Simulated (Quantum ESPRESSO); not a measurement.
# Monolayer H-MoTe2: surface electronic structure, part 6 of 10

Wanted: the bands by layer, the work function or ionisation potential, and valence spectra of monolayer H-MoTe2.

Measurements to set the runs against:
- Band energy, valence band maximum at K minus valence band top at Gamma: 0.615 eV (ARPES (He I, 21.2 eV); pristine exfoliated monolayer, measured at 30-40 K). “Direct Measurement of the Electronic Structure and band gap nature of atomic-layer-thick 2H-MoTe2”, 2020, arxiv:2001.05894.
- Spin–orbit splitting, valence band spin splitting at K: 212 meV (ARPES, Gaussian fit of EDC; pristine exfoliated monolayer, measured at 30-40 K). “Direct Measurement of the Electronic Structure and band gap nature of atomic-layer-thick 2H-MoTe2”, 2020, arxiv:2001.05894.

Quantum ESPRESSO 7.5; DFT, PBE, plane waves, ultrasoft GBRV pseudopotentials, scalar-relativistic (the session's first sound run).

So far. Step 2 (The crystal that the slab is cut from: self-consistent …): The run ends at a pressure of 3.77 GPa, with forces up to 0.30 eV/Å.

## Step 8: Bands by layer

The bands are solved at chosen points on the fixed potential, and their plane-wave coefficients give each state's share by layer.

bands.in

```
&control
  calculation = 'bands'
  prefix = 'pes'
  outdir = './tmp'
  pseudo_dir = './pp'
  verbosity = 'high'
/
&system
  ibrav = 0
  nat = 3
  ntyp = 2
  ecutwfc = 40.0
  ecutrho = 200.0
  occupations = 'smearing'
  nbnd = 21
  smearing = 'fd'
  degauss = 0.00147
/
&electrons
  conv_thr = 3e-09
  mixing_beta = 0.3
  electron_maxstep = 120
  mixing_mode = 'local-TF'
  diago_full_acc = .true.
/
ATOMIC_SPECIES
Te 127.6000 te_pbe_v1.uspp.F.UPF
Mo 95.9500 mo_pbe_v1.uspp.F.UPF
CELL_PARAMETERS angstrom
 3.518199740 0.000000000 0.000000000
 -1.759099870 3.046848930 0.000000000
 0.000000000 0.000000000 18.605186640
ATOMIC_POSITIONS crystal
Te 0.666666670 0.333333330 0.597806720
Mo 0.333333330 0.666666670 0.500000000
Te 0.666666670 0.333333330 0.402193280
K_POINTS crystal
48
 0.33333333 0.33333333 0.00000000 1
 0.31666667 0.31666667 0.00000000 1
 0.30000000 0.30000000 0.00000000 1
 0.28333333 0.28333333 0.00000000 1
 0.26666667 0.26666667 0.00000000 1
 0.25000000 0.25000000 0.00000000 1
 ! [... 40 more points ...]
 0.36666667 0.26666667 0.00000000 1
 0.35000000 0.30000000 0.00000000 1
```

Started as:

```console
$ OMP_NUM_THREADS=1 mpirun -n 8 pw.x -nk 8 -in bands.in > bands.out
```

The log of the run:

```text
[banner, memory and clock lines left out]
Program PWSCF v.7.5 starts

          URL

     Atomic positions and unit cell read from directory:
     ./tmp/pes.save/

     Message from routine setup:
     using ibrav=0 with symmetry is DISCOURAGED, use correct ibrav instead

     G-vector sticks info

     bravais-lattice index     =            0
     lattice parameter (alat)  =       6.6484  a.u.
     unit-cell volume          =    1345.8667 (a.u.)^3
     number of atoms/cell      =            3
     number of atomic types    =            2
     number of electrons       =        26.00
     number of Kohn-Sham states=           21
     kinetic-energy cutoff     =      40.0000  Ry
     charge density cutoff     =     200.0000  Ry
     Exchange-correlation= SLA  PW   PBE  PBE
                           (   1   4   3   4   0   0   0)

     celldm(1)=   6.648434  celldm(2)=   0.000000  celldm(3)=   0.000000
     celldm(4)=   0.000000  celldm(5)=   0.000000  celldm(6)=   0.000000

     crystal axes: (cart. coord. in units of alat)
               a(1) = (   1.000000   0.000000   0.000000 )
               a(2) = (  -0.500000   0.866025   0.000000 )
               a(3) = (   0.000000   0.000000   5.288269 )

     reciprocal axes: (cart. coord. in units 2 pi/alat)
               b(1) = (  1.000000  0.577351 -0.000000 )
               b(2) = (  0.000000  1.154701  0.000000 )
               b(3) = (  0.000000 -0.000000  0.189098 )

     PseudoPot. # 1 for Te read from file:
     ./pp/te_pbe_v1.uspp.F.UPF
     Pseudo is Ultrasoft + core correction, Zval =  6.0
     Generated by new atomic code, or converted to UPF format
     Using radial grid of  891 points,  5 beta functions with:
                l(1) =   0
                l(2) =   0
                l(3) =   1
                l(4) =   1
                l(5) =   2
     Q(r) pseudized with  6 coefficients,  rinner =    1.800   1.800   1.800
                                                       1.800   1.800

     PseudoPot. # 2 for Mo read from file:
     ./pp/mo_pbe_v1.uspp.F.UPF
     Pseudo is Ultrasoft + core correction, Zval = 14.0
     Generated by new atomic code, or converted to UPF format
     Using radial grid of  889 points,  6 beta functions with:
                l(1) =   0
                l(2) =   0
                l(3) =   1
                l(4) =   1
                l(5) =   2
                l(6) =   2
     Q(r) pseudized with  6 coefficients,  rinner =    1.000   1.000   1.000
                                                       1.000   1.000

     atomic species   valence    mass     pseudopotential
     Te                6.00   127.60000     Te( 1.00)
     Mo               14.00    95.95000     Mo( 1.00)

     12 Sym. Ops. (no inversion) found

                                    s                        frac. trans.

      isym =  1     identity

 cryst.   s( 1) = (     1          0          0      )
                  (     0          1          0      )
                  (     0          0          1      )

 cart.    s( 1) = (  1.0000000 -0.0000000  0.0000000 )
                  (  0.0000000  1.0000000  0.0000000 )
                  (  0.0000000  0.0000000  1.0000000 )

      isym =  2     180 deg rotation - cart. axis [0,1,0]

 cryst.   s( 2) = (    -1          0          0      )
                  (     1          1          0      )
                  (     0          0         -1      )

 cart.    s( 2) = ( -1.0000000  0.0000000  0.0000000 )
                  (  0.0000000  1.0000000  0.0000000 )
                  (  0.0000000  0.0000000 -1.0000000 )

      isym =  3     120 deg rotation - cryst. axis [0,0,1]

 cryst.   s( 3) = (     0          1          0      )
                  (    -1         -1          0      )
                  (     0          0          1      )

 cart.    s( 3) = ( -0.5000000 -0.8660258  0.0000000 )
                  (  0.8660250 -0.5000000  0.0000000 )
                  (  0.0000000  0.0000000  1.0000000 )

      isym =  4     120 deg rotation - cryst. axis [0,0,-1]

 cryst.   s( 4) = (    -1         -1          0      )
                  (     1          0          0      )
                  (     0          0          1      )

 cart.    s( 4) = ( -0.5000000  0.8660258  0.0000000 )
                  ( -0.8660250 -0.5000000  0.0000000 )
                  (  0.0000000  0.0000000  1.0000000 )

      isym =  5     180 deg rotation - cryst. axis [1,-1,0]

 cryst.   s( 5) = (     0         -1          0      )
[...]
cart.    s( 5) = (  0.5000000 -0.8660258  0.0000000 )
[...]
isym =  6     180 deg rotation - cryst. axis [2,1,0]

 cryst.   s( 6) = (     1          1          0      )
[...]
cart.    s( 6) = (  0.5000000  0.8660258  0.0000000 )
[...]
isym =  7     inv. 180 deg rotation - cart. axis [0,0,1]

 cryst.   s( 7) = (     1          0          0      )
[...]
cart.    s( 7) = (  1.0000000 -0.0000000  0.0000000 )
[...]
isym =  8     inv. 180 deg rotation - cart. axis [1,0,0]

 cryst.   s( 8) = (    -1          0          0      )
[...]
cart.    s( 8) = ( -1.0000000  0.0000000  0.0000000 )
[...]
isym =  9     inv.  60 deg rotation - cryst. axis [0,0,1]

 cryst.   s( 9) = (    -1         -1          0      )
[...]
cart.    s( 9) = ( -0.5000000  0.8660258  0.0000000 )
[...]
isym = 10     inv.  60 deg rotation - cryst. axis [0,0,-1]

 cryst.   s(10) = (     0          1          0      )
[...]
cart.    s(10) = ( -0.5000000 -0.8660258  0.0000000 )
[...]
isym = 11     inv. 180 deg rotation - cryst. axis [0,1,0]

 cryst.   s(11) = (     1          1          0      )
                  (     0         -1          0      )
                  (     0          0          1      )

 cart.    s(11) = (  0.5000000  0.8660258  0.0000000 )
                  (  0.8660250 -0.5000000  0.0000000 )
                  (  0.0000000  0.0000000  1.0000000 )

      isym = 12     inv. 180 deg rotation - cryst. axis [1,1,0]

 cryst.   s(12) = (     0         -1          0      )
                  (    -1          0          0      )
                  (     0          0          1      )

 cart.    s(12) = (  0.5000000 -0.8660258  0.0000000 )
                  ( -0.8660250 -0.5000000  0.0000000 )
                  (  0.0000000  0.0000000  1.0000000 )

   Cartesian axes

     site n.     atom                  positions (alat units)
         1        Te     tau(   1) = (   0.5000000   0.2886750   3.1613627  )
[...]
k(    6) = (   0.2500000   0.4330129   0.0000000), wk =   0.0416667
        k(    7) = (   0.2333333   0.4041454   0.0000000), wk =   0.0416667
        k(    8) = (   0.2166667   0.3752779   0.0000000), wk =   0.0416667
        k(    9) = (   0.2000000   0.3464103   0.0000000), wk =   0.0416667
        k(   10) = (   0.1833333   0.3175428   0.0000000), wk =   0.0416667
        k(   11) = (   0.1666667   0.2886753   0.0000000), wk =   0.0416667
        k(   12) = (   0.1500000   0.2598077   0.0000000), wk =   0.0416667
        k(   13) = (   0.1333333   0.2309402   0.0000000), wk =   0.0416667
        k(   14) = (   0.1166667   0.2020727   0.0000000), wk =   0.0416667
        k(   15) = (   0.1000000   0.1732052   0.0000000), wk =   0.0416667
        k(   16) = (   0.0833333   0.1443376   0.0000000), wk =   0.0416667
[...]
cryst. coord.
[...]
k(   41) = (   0.4666667   0.0666667   0.0000000), wk =   0.0416667
        k(   42) = (   0.4500000   0.1000000   0.0000000), wk =   0.0416667
        k(   43) = (   0.4333333   0.1333333   0.0000000), wk =   0.0416667
        k(   44) = (   0.4166667   0.1666667   0.0000000), wk =   0.0416667
        k(   45) = (   0.4000000   0.2000000   0.0000000), wk =   0.0416667
        k(   46) = (   0.3833333   0.2333333   0.0000000), wk =   0.0416667
        k(   47) = (   0.3666667   0.2666667   0.0000000), wk =   0.0416667
        k(   48) = (   0.3500000   0.3000000   0.0000000), wk =   0.0416667

     Dense  grid:    64137 G-vectors     FFT dimensions: (  30,  30, 160)

     Smooth grid:    46179 G-vectors     FFT dimensions: (  27,  27, 144)

     Dynamical RAM for                 wfc:       1.84 MB

     Dynamical RAM for     wfc (w. buffer):       1.84 MB

     Dynamical RAM for           str. fact:       1.96 MB

     Dynamical RAM for           local pot:       0.00 MB

     Dynamical RAM for          nlocal pot:       3.86 MB

     Dynamical RAM for                qrad:       2.27 MB

     Dynamical RAM for          rho,v,vnew:       6.23 MB

     Dynamical RAM for           G-vectors:       4.02 MB

     Dynamical RAM for          h,s,v(r/c):       0.08 MB

     Dynamical RAM for          <psi|beta>:       0.01 MB

     Dynamical RAM for                 psi:       3.68 MB

     Dynamical RAM for                hpsi:       3.68 MB

     Dynamical RAM for                spsi:       3.68 MB

     Dynamical RAM for      wfcinit/wfcrot:       3.70 MB

     Dynamical RAM for           addusdens:      23.85 MB

     The potential is recalculated from file :
     ./tmp/pes.save/charge-density

     negative rho (up, down):  2.218E-03 0.000E+00
     Starting wfcs are   21 randomized atomic wfcs

     Band Structure Calculation
     Davidson diagonalization with overlap

     Computing kpt #:     1  of     6 on this pool

     Computing kpt #:     2  of     6 on this pool

     Computing kpt #:     3  of     6 on this pool

     Computing kpt #:     4  of     6 on this pool

     Computing kpt #:     5  of     6 on this pool

     Computing kpt #:     6  of     6 on this pool

     ethr =  1.15E-11,  avg # of iterations = 57.9

     End of band structure calculation

          k = 0.3333 0.5774 0.0000 (  5775 PWs)   bands (ev):

   -59.9821 -34.1254 -34.1144 -34.0986  -9.6057  -9.4139  -3.8487  -3.7189
    -3.1411  -2.3146  -2.2132  -1.0751   0.7498   1.9059   2.4891   3.2826
     4.8268   5.7955   5.7958   8.0035   9.0506

          k = 0.3167 0.5485 0.0000 (  5753 PWs)   bands (ev):

   -59.9822 -34.1255 -34.1163 -34.0961  -9.6191  -9.4234  -3.8390  -3.7827
    -3.0448  -2.3073  -2.2124  -1.0632   0.7297   1.9283   2.5048   3.2416
     4.8044   5.6526   6.0139   7.9670   8.9190

          k = 0.3000 0.5196 0.0000 (  5739 PWs)   bands (ev):

   -59.9823 -34.1259 -34.1195 -34.0907  -9.6625  -9.4537  -3.8848  -3.8027
    -2.8414  -2.2905  -2.2135  -1.0243   0.6730   1.9894   2.5454   3.1208
     4.7399   5.6343   6.2599   7.8813   8.5985

          k = 0.2833 0.4907 0.0000 (  5755 PWs)   bands (ev):

   -59.9826 -34.1265 -34.1218 -34.0845  -9.7385  -9.5060  -3.9513  -3.7314
    -2.6105  -2.2693  -2.2134  -0.9567   0.5943   2.0691   2.6007   2.9432
     4.6425   5.7238   6.5343   7.7774   8.2259

          k = 0.2667 0.4619 0.0000 (  5753 PWs)   bands (ev):

   -59.9829 -34.1275 -34.1227 -34.0779  -9.8471  -9.5800  -3.9627  -3.6201
    -2.4283  -2.2446  -2.1636  -0.8631   0.5114   2.1402   2.6602   2.7475
     4.5261   5.8950   6.8290   7.6604   7.8654

          k = 0.2500 0.4330 0.0000 (  5759 PWs)   bands (ev):

   -59.9833 -34.1288 -34.1219 -34.0714  -9.9848  -9.6736  -3.9175  -3.4677
    -2.4044  -2.2142  -1.9682  -0.7496   0.4382   2.1665   2.5826   2.7127
     4.4078   6.1248   7.0810   7.5162   7.5918

          k = 0.2333 0.4041 0.0000 (  5751 PWs)   bands (ev):

   -59.9839 -34.1303 -34.1191 -34.0650 -10.1462  -9.7832  -3.8220  -3.2765
    -2.4621  -2.1741  -1.7116  -0.6239   0.3811   2.1116   2.5010   2.7478
     4.3043   6.3877   7.0228   7.3307   7.6331

          k = 0.2167 0.3753 0.0000 (  5757 PWs)   bands (ev):

   -59.9846 -34.1322 -34.1146 -34.0588 -10.3244  -9.9047  -3.6893  -3.0519
    -2.5468  -2.1197  -1.4493  -0.4941   0.3370   2.0127   2.4870   2.7579
     4.2286   6.5547   6.8977   7.1064   7.5906

          k = 0.2000 0.3464 0.0000 (  5769 PWs)   bands (ev):

[...]
4.1855   6.3657   6.8595   7.1398   7.3564

          k = 0.1833 0.3175 0.0000 (  5761 PWs)   bands (ev):

[...]
4.1699   6.1070   6.6063   7.0946   7.4906

          k = 0.1667 0.2887 0.0000 (  5739 PWs)   bands (ev):

[...]
4.1700   5.8573   6.3580   6.8579   7.8312

          k = 0.1500 0.2598 0.0000 (  5735 PWs)   bands (ev):

[...]
4.1723   5.6261   6.1215   6.6390   8.1308

          k = 0.1333 0.2309 0.0000 (  5733 PWs)   bands (ev):

[...]
4.1660   5.4162   5.9015   6.4405   8.0645

          k = 0.1167 0.2021 0.0000 (  5751 PWs)   bands (ev):

[...]
4.1449   5.2288   5.7014   6.2629   7.8968

          k = 0.1000 0.1732 0.0000 (  5757 PWs)   bands (ev):

[...]
4.1078   5.0646   5.5239   6.1061   7.7414

          k = 0.0833 0.1443 0.0000 (  5773 PWs)   bands (ev):

[...]
4.0578   4.9236   5.3712   5.9695   7.6041

[...]
k = 0.4667 0.3464 0.0000 (  5750 PWs)   bands (ev):

[...]
4.0593   4.7148   7.0938   7.4616   7.4668

          k = 0.4500 0.3753 0.0000 (  5746 PWs)   bands (ev):

[...]
4.1401   4.8025   7.3554   7.7003   7.8047

          k = 0.4333 0.4041 0.0000 (  5728 PWs)   bands (ev):

[...]
4.2576   4.9047   7.4558   7.9317   8.2495

          k = 0.4167 0.4330 0.0000 (  5752 PWs)   bands (ev):

[...]
4.3890   5.0173   7.5464   7.7782   8.1783

          k = 0.4000 0.4619 0.0000 (  5740 PWs)   bands (ev):

   -59.9826 -34.1308 -34.1267 -34.0746  -9.7371  -9.5128  -4.2802  -3.8339
    -2.5607  -2.1065  -1.7676  -0.9901   0.5954   2.1153   2.8491   2.9062
     4.5217   5.1409   7.3008   7.6474   8.3727

          k = 0.3833 0.4907 0.0000 (  5752 PWs)   bands (ev):

   -59.9824 -34.1262 -34.1261 -34.0823  -9.6891  -9.4761  -4.1216  -3.8290
    -2.6372  -2.2018  -2.0422  -1.0153   0.6401   2.0474   2.6821   3.0368
     4.6429   5.2778   6.8352   7.7589   8.5735

          k = 0.3667 0.5196 0.0000 (  5752 PWs)   bands (ev):

   -59.9823 -34.1258 -34.1211 -34.0897  -9.6471  -9.4444  -3.9523  -3.8335
    -2.8232  -2.2683  -2.1725  -1.0429   0.6898   1.9797   2.5699   3.1568
     4.7406   5.4307   6.4125   7.8721   8.7752

          k = 0.3500 0.5485 0.0000 (  5752 PWs)   bands (ev):

   -59.9822 -34.1255 -34.1166 -34.0959  -9.6171  -9.4222  -3.8430  -3.7948
    -3.0382  -2.3043  -2.2081  -1.0657   0.7321   1.9268   2.5079   3.2469
     4.8045   5.6023   6.0570   7.9654   8.9579

     XML data file, pseudopotentials, collected wavefunctions

                                        0.00s GPU  (     330 calls)
```

It took 15 s on 8 MPI ranks of Arm Neoverse V1, shared host.

A(k,E), total over k along the path and E. Zero: valence-band maximum.

Ten even steps from '_' (0.02 eV⁻¹) to '@' (4.83 eV⁻¹), each cell a mean:
```
----::__________..----========--..________..--------::::----
____..::--::::--::::::==##++::::------------======----..____
________________..--##@@%%@@##==..______::----::--::________
--::..__________--++++..____==++==--::--..________..--::----
::--++++++++****++--__________::++====--......::::--==++--::
::----====------..______________..------++++++====------::::
::..____..::..__________________________________________..::
____________________________________________________________
::----::..________________________________..::::::--------::
______..::--==++******######**++==--------------..__________
______..::------==++====--====**####**==--::....::..________
::----::..::::..----++##%%%%++--::--====----------++==--::::
..____..::....--::++==::..::==++::____::----------..::..__..
::----++------====..____________====..__________..::--++--::
==++**++==++++::__________________::++::..::::::::----======
--::__..--::..______________________..++--....__________::--
--::------------..______________..::----::--..______....::--
--==--::..______..--::::....::--::______::::::::::----==++==
______________________......______________::--::::--::..____
______________________________________________..____________
____________________________________________________________
____________________________________________________________
```
Columns: k along the path (Å⁻¹) from 0 to 2.82; rows upwards: E (eV) from -7.07 to 4.24.

A(k,E), top over k along the path and E. Zero: valence-band maximum.

Values in eV⁻¹, 12 rows by 16 columns, each cell a mean:
```
0.18 0.21 0.21 0.22 0.27 0.36 0.71 0.48 0.33 0.30 0.31 0.39 0.55 0.40 0.29 0.19
0.10 0.04 0.08 0.12 0.31 1.00 1.07 1.16 0.62 0.19 0.22 0.26 0.25 0.36 0.09 0.11
0.30 0.37 0.35 0.46 0.66 0.25 0.04 0.08 0.50 0.58 0.36 0.24 0.16 0.16 0.34 0.29
0.08 0.10 0.19 0.23 0.07 0.03 0.02 0.02 0.04 0.13 0.15 0.08 0.06 0.05 0.07 0.07
0.11 0.11 0.11 0.07 0.07 0.08 0.07 0.07 0.06 0.04 0.06 0.21 0.29 0.20 0.13 0.11
0.03 0.09 0.34 0.51 0.56 0.53 0.43 0.48 0.62 0.60 0.40 0.26 0.23 0.19 0.05 0.03
0.28 0.28 0.28 0.25 0.32 0.44 0.46 0.45 0.30 0.25 0.44 0.45 0.43 0.47 0.41 0.28
0.61 0.75 0.49 0.51 0.34 0.06 0.03 0.03 0.21 0.40 0.10 0.10 0.14 0.28 0.59 0.62
0.39 0.26 0.47 0.33 0.05 0.02 0.01 0.01 0.02 0.18 0.55 0.33 0.19 0.17 0.19 0.38
0.56 0.47 0.22 0.08 0.20 0.20 0.19 0.20 0.20 0.15 0.21 0.40 0.37 0.39 0.54 0.57
0.03 0.02 0.01 0.01 0.01 0.02 0.04 0.03 0.01 0.01 0.01 0.13 0.29 0.27 0.08 0.03
0.01 0.01 0.01 0.00 0.00 0.00 0.00 0.00 0.00 0.00 0.01 0.01 0.01 0.01 0.01 0.01
```
Columns: k along the path (Å⁻¹) from 0 to 2.82; rows upwards: E (eV) from -7.07 to 4.24.

A(k,E), middle over k along the path and E. Zero: valence-band maximum.

Values in eV⁻¹, 12 rows by 16 columns, each cell a mean:
```
0.27 0.25 0.20 0.15 0.11 0.07 0.16 0.10 0.09 0.14 0.17 0.29 0.52 0.42 0.34 0.27
0.39 0.09 0.09 0.10 0.19 0.46 0.38 0.47 0.33 0.14 0.21 0.24 0.23 0.30 0.15 0.41
0.51 0.97 0.86 0.70 0.60 0.15 0.02 0.04 0.38 0.60 0.60 0.80 0.86 0.92 0.91 0.49
0.56 0.38 0.40 0.32 0.07 0.02 0.02 0.02 0.03 0.17 0.28 0.26 0.36 0.31 0.44 0.56
0.62 0.53 0.34 0.14 0.08 0.10 0.11 0.11 0.08 0.06 0.09 0.17 0.17 0.34 0.53 0.62
0.06 0.11 0.28 0.55 0.76 0.82 0.89 0.85 0.89 0.84 0.73 0.49 0.38 0.18 0.07 0.06
0.18 0.13 0.17 0.24 0.42 0.97 1.09 1.06 0.59 0.28 0.31 0.32 0.30 0.26 0.21 0.18
0.34 0.44 0.35 0.38 0.42 0.08 0.04 0.05 0.27 0.35 0.08 0.12 0.18 0.28 0.34 0.33
0.16 0.12 0.29 0.37 0.07 0.03 0.02 0.02 0.04 0.21 0.39 0.30 0.28 0.23 0.18 0.17
0.18 0.19 0.16 0.12 0.32 0.34 0.31 0.33 0.33 0.24 0.19 0.14 0.07 0.08 0.16 0.18
0.01 0.01 0.01 0.01 0.01 0.03 0.06 0.05 0.02 0.01 0.01 0.05 0.10 0.09 0.03 0.01
0.00 0.00 0.00 0.00 0.01 0.01 0.01 0.01 0.01 0.00 0.00 0.01 0.01 0.01 0.00 0.00
```
Columns: k along the path (Å⁻¹) from 0 to 2.82; rows upwards: E (eV) from -7.07 to 4.24.

Peaks of A(k,E) at the labelled points: for each region the eleven nearest the zero at most, each over 6 % of that point's highest, and the highest may be left out; weight and spread sum the levels within three half widths or 0.3 eV, so near peaks share levels. Peaks of the spectral function, the first 40 of 85 rows:

| point | weight on | E (eV) | A (1/eV) | weight near the peak | rms spread of levels (eV) |
| --- | --- | --- | --- | --- | --- |
| K | total | -4.57 | 4.618 | 2 | 0.065 |
| K | total | -4.51 | 4.63 | 2 | 0.065 |
| K | total | -3.89 | 3.424 | 1 | 0 |
| K | total | -3.01 | 5.159 | 2 | 0.051 |
| K | total | -1.83 | 3.264 | 1 | 0 |
| K | total | -0.01 | 3.238 | 1 | 0 |
| K | total | 1.15 | 3.331 | 1 | 0 |
| K | total | 1.73 | 3.346 | 1 | 0 |
| K | total | 2.53 | 3.283 | 1 | 0 |
| K | total | 4.07 | 3.276 | 1 | 0 |
| K | top | -4.49 | 1.448 | 0.608 | 0.065 |
| K | top | -3.89 | 1.059 | 0.309 | 0 |
| K | top | -3.05 | 1.762 | 0.66 | 0.049 |
| K | top | -1.83 | 0.89 | 0.273 | 0 |
| K | top | -0.01 | 0.338 | 0.103 | 0 |
| K | top | 1.15 | 0.18 | 0.046 | 0 |
| K | top | 1.73 | 0.869 | 0.268 | 0 |
| K | top | 2.53 | 0.437 | 0.131 | 0 |
| K | top | 4.07 | 0.611 | 0.185 | 0 |
| K | middle | -4.59 | 0.475 | 0.179 | 0.06 |
| K | middle | -3.89 | 0.467 | 0.138 | 0 |
| K | middle | -2.97 | 1.099 | 0.349 | 0.022 |
| K | middle | -1.83 | 0.577 | 0.175 | 0 |
| K | middle | -0.01 | 2.123 | 0.662 | 0 |
| K | middle | 1.15 | 1.893 | 0.578 | 0 |
| K | middle | 1.73 | 0.935 | 0.266 | 0 |
| K | middle | 2.53 | 1.808 | 0.558 | 0 |
| K | middle | 4.07 | 0.9 | 0.273 | 0 |
| Γ | total | -5.07 | 3.199 | 1 | 0 |
| Γ | total | -1.87 | 4.079 | 3 | 0.124 |
| Γ | total | -1.63 | 6.909 | 3 | 0.124 |
| Γ | total | -0.85 | 6.862 | 3 | 0.134 |
| Γ | total | -0.57 | 3.977 | 3 | 0.134 |
| Γ | total | 3.11 | 7.344 | 4 | 0.127 |
| Γ | total | 3.35 | 7.44 | 4 | 0.127 |
| Γ | total | 3.79 | 3.812 | 1 | 0 |
| Γ | total | 4.27 | 3.533 | 1 | 0 |
| Γ | top | -5.07 | 0.71 | 0.222 | 0 |
| Γ | top | -1.89 | 1.128 | 0.503 | 0.125 |
| Γ | top | -1.63 | 0.713 | 0.503 | 0.125 |

(Continued in part 7 of 10.)

[Logs are printed without paths, hosts, clocks, repeated set-up lines and the standing remarks that a program may print on its own settings, such as how far it seeks lower states.]

[Hosts, paths, dates, database ids (printed as entryN), source tags and the programs' standing remarks are cut or masked in the printed files.]

[Maps of the electrostatic potential energy from the unnamed code leave out the sawtooth potential of an applied field or a dipole correction, so their vacuum need not be flat; work functions include it.]
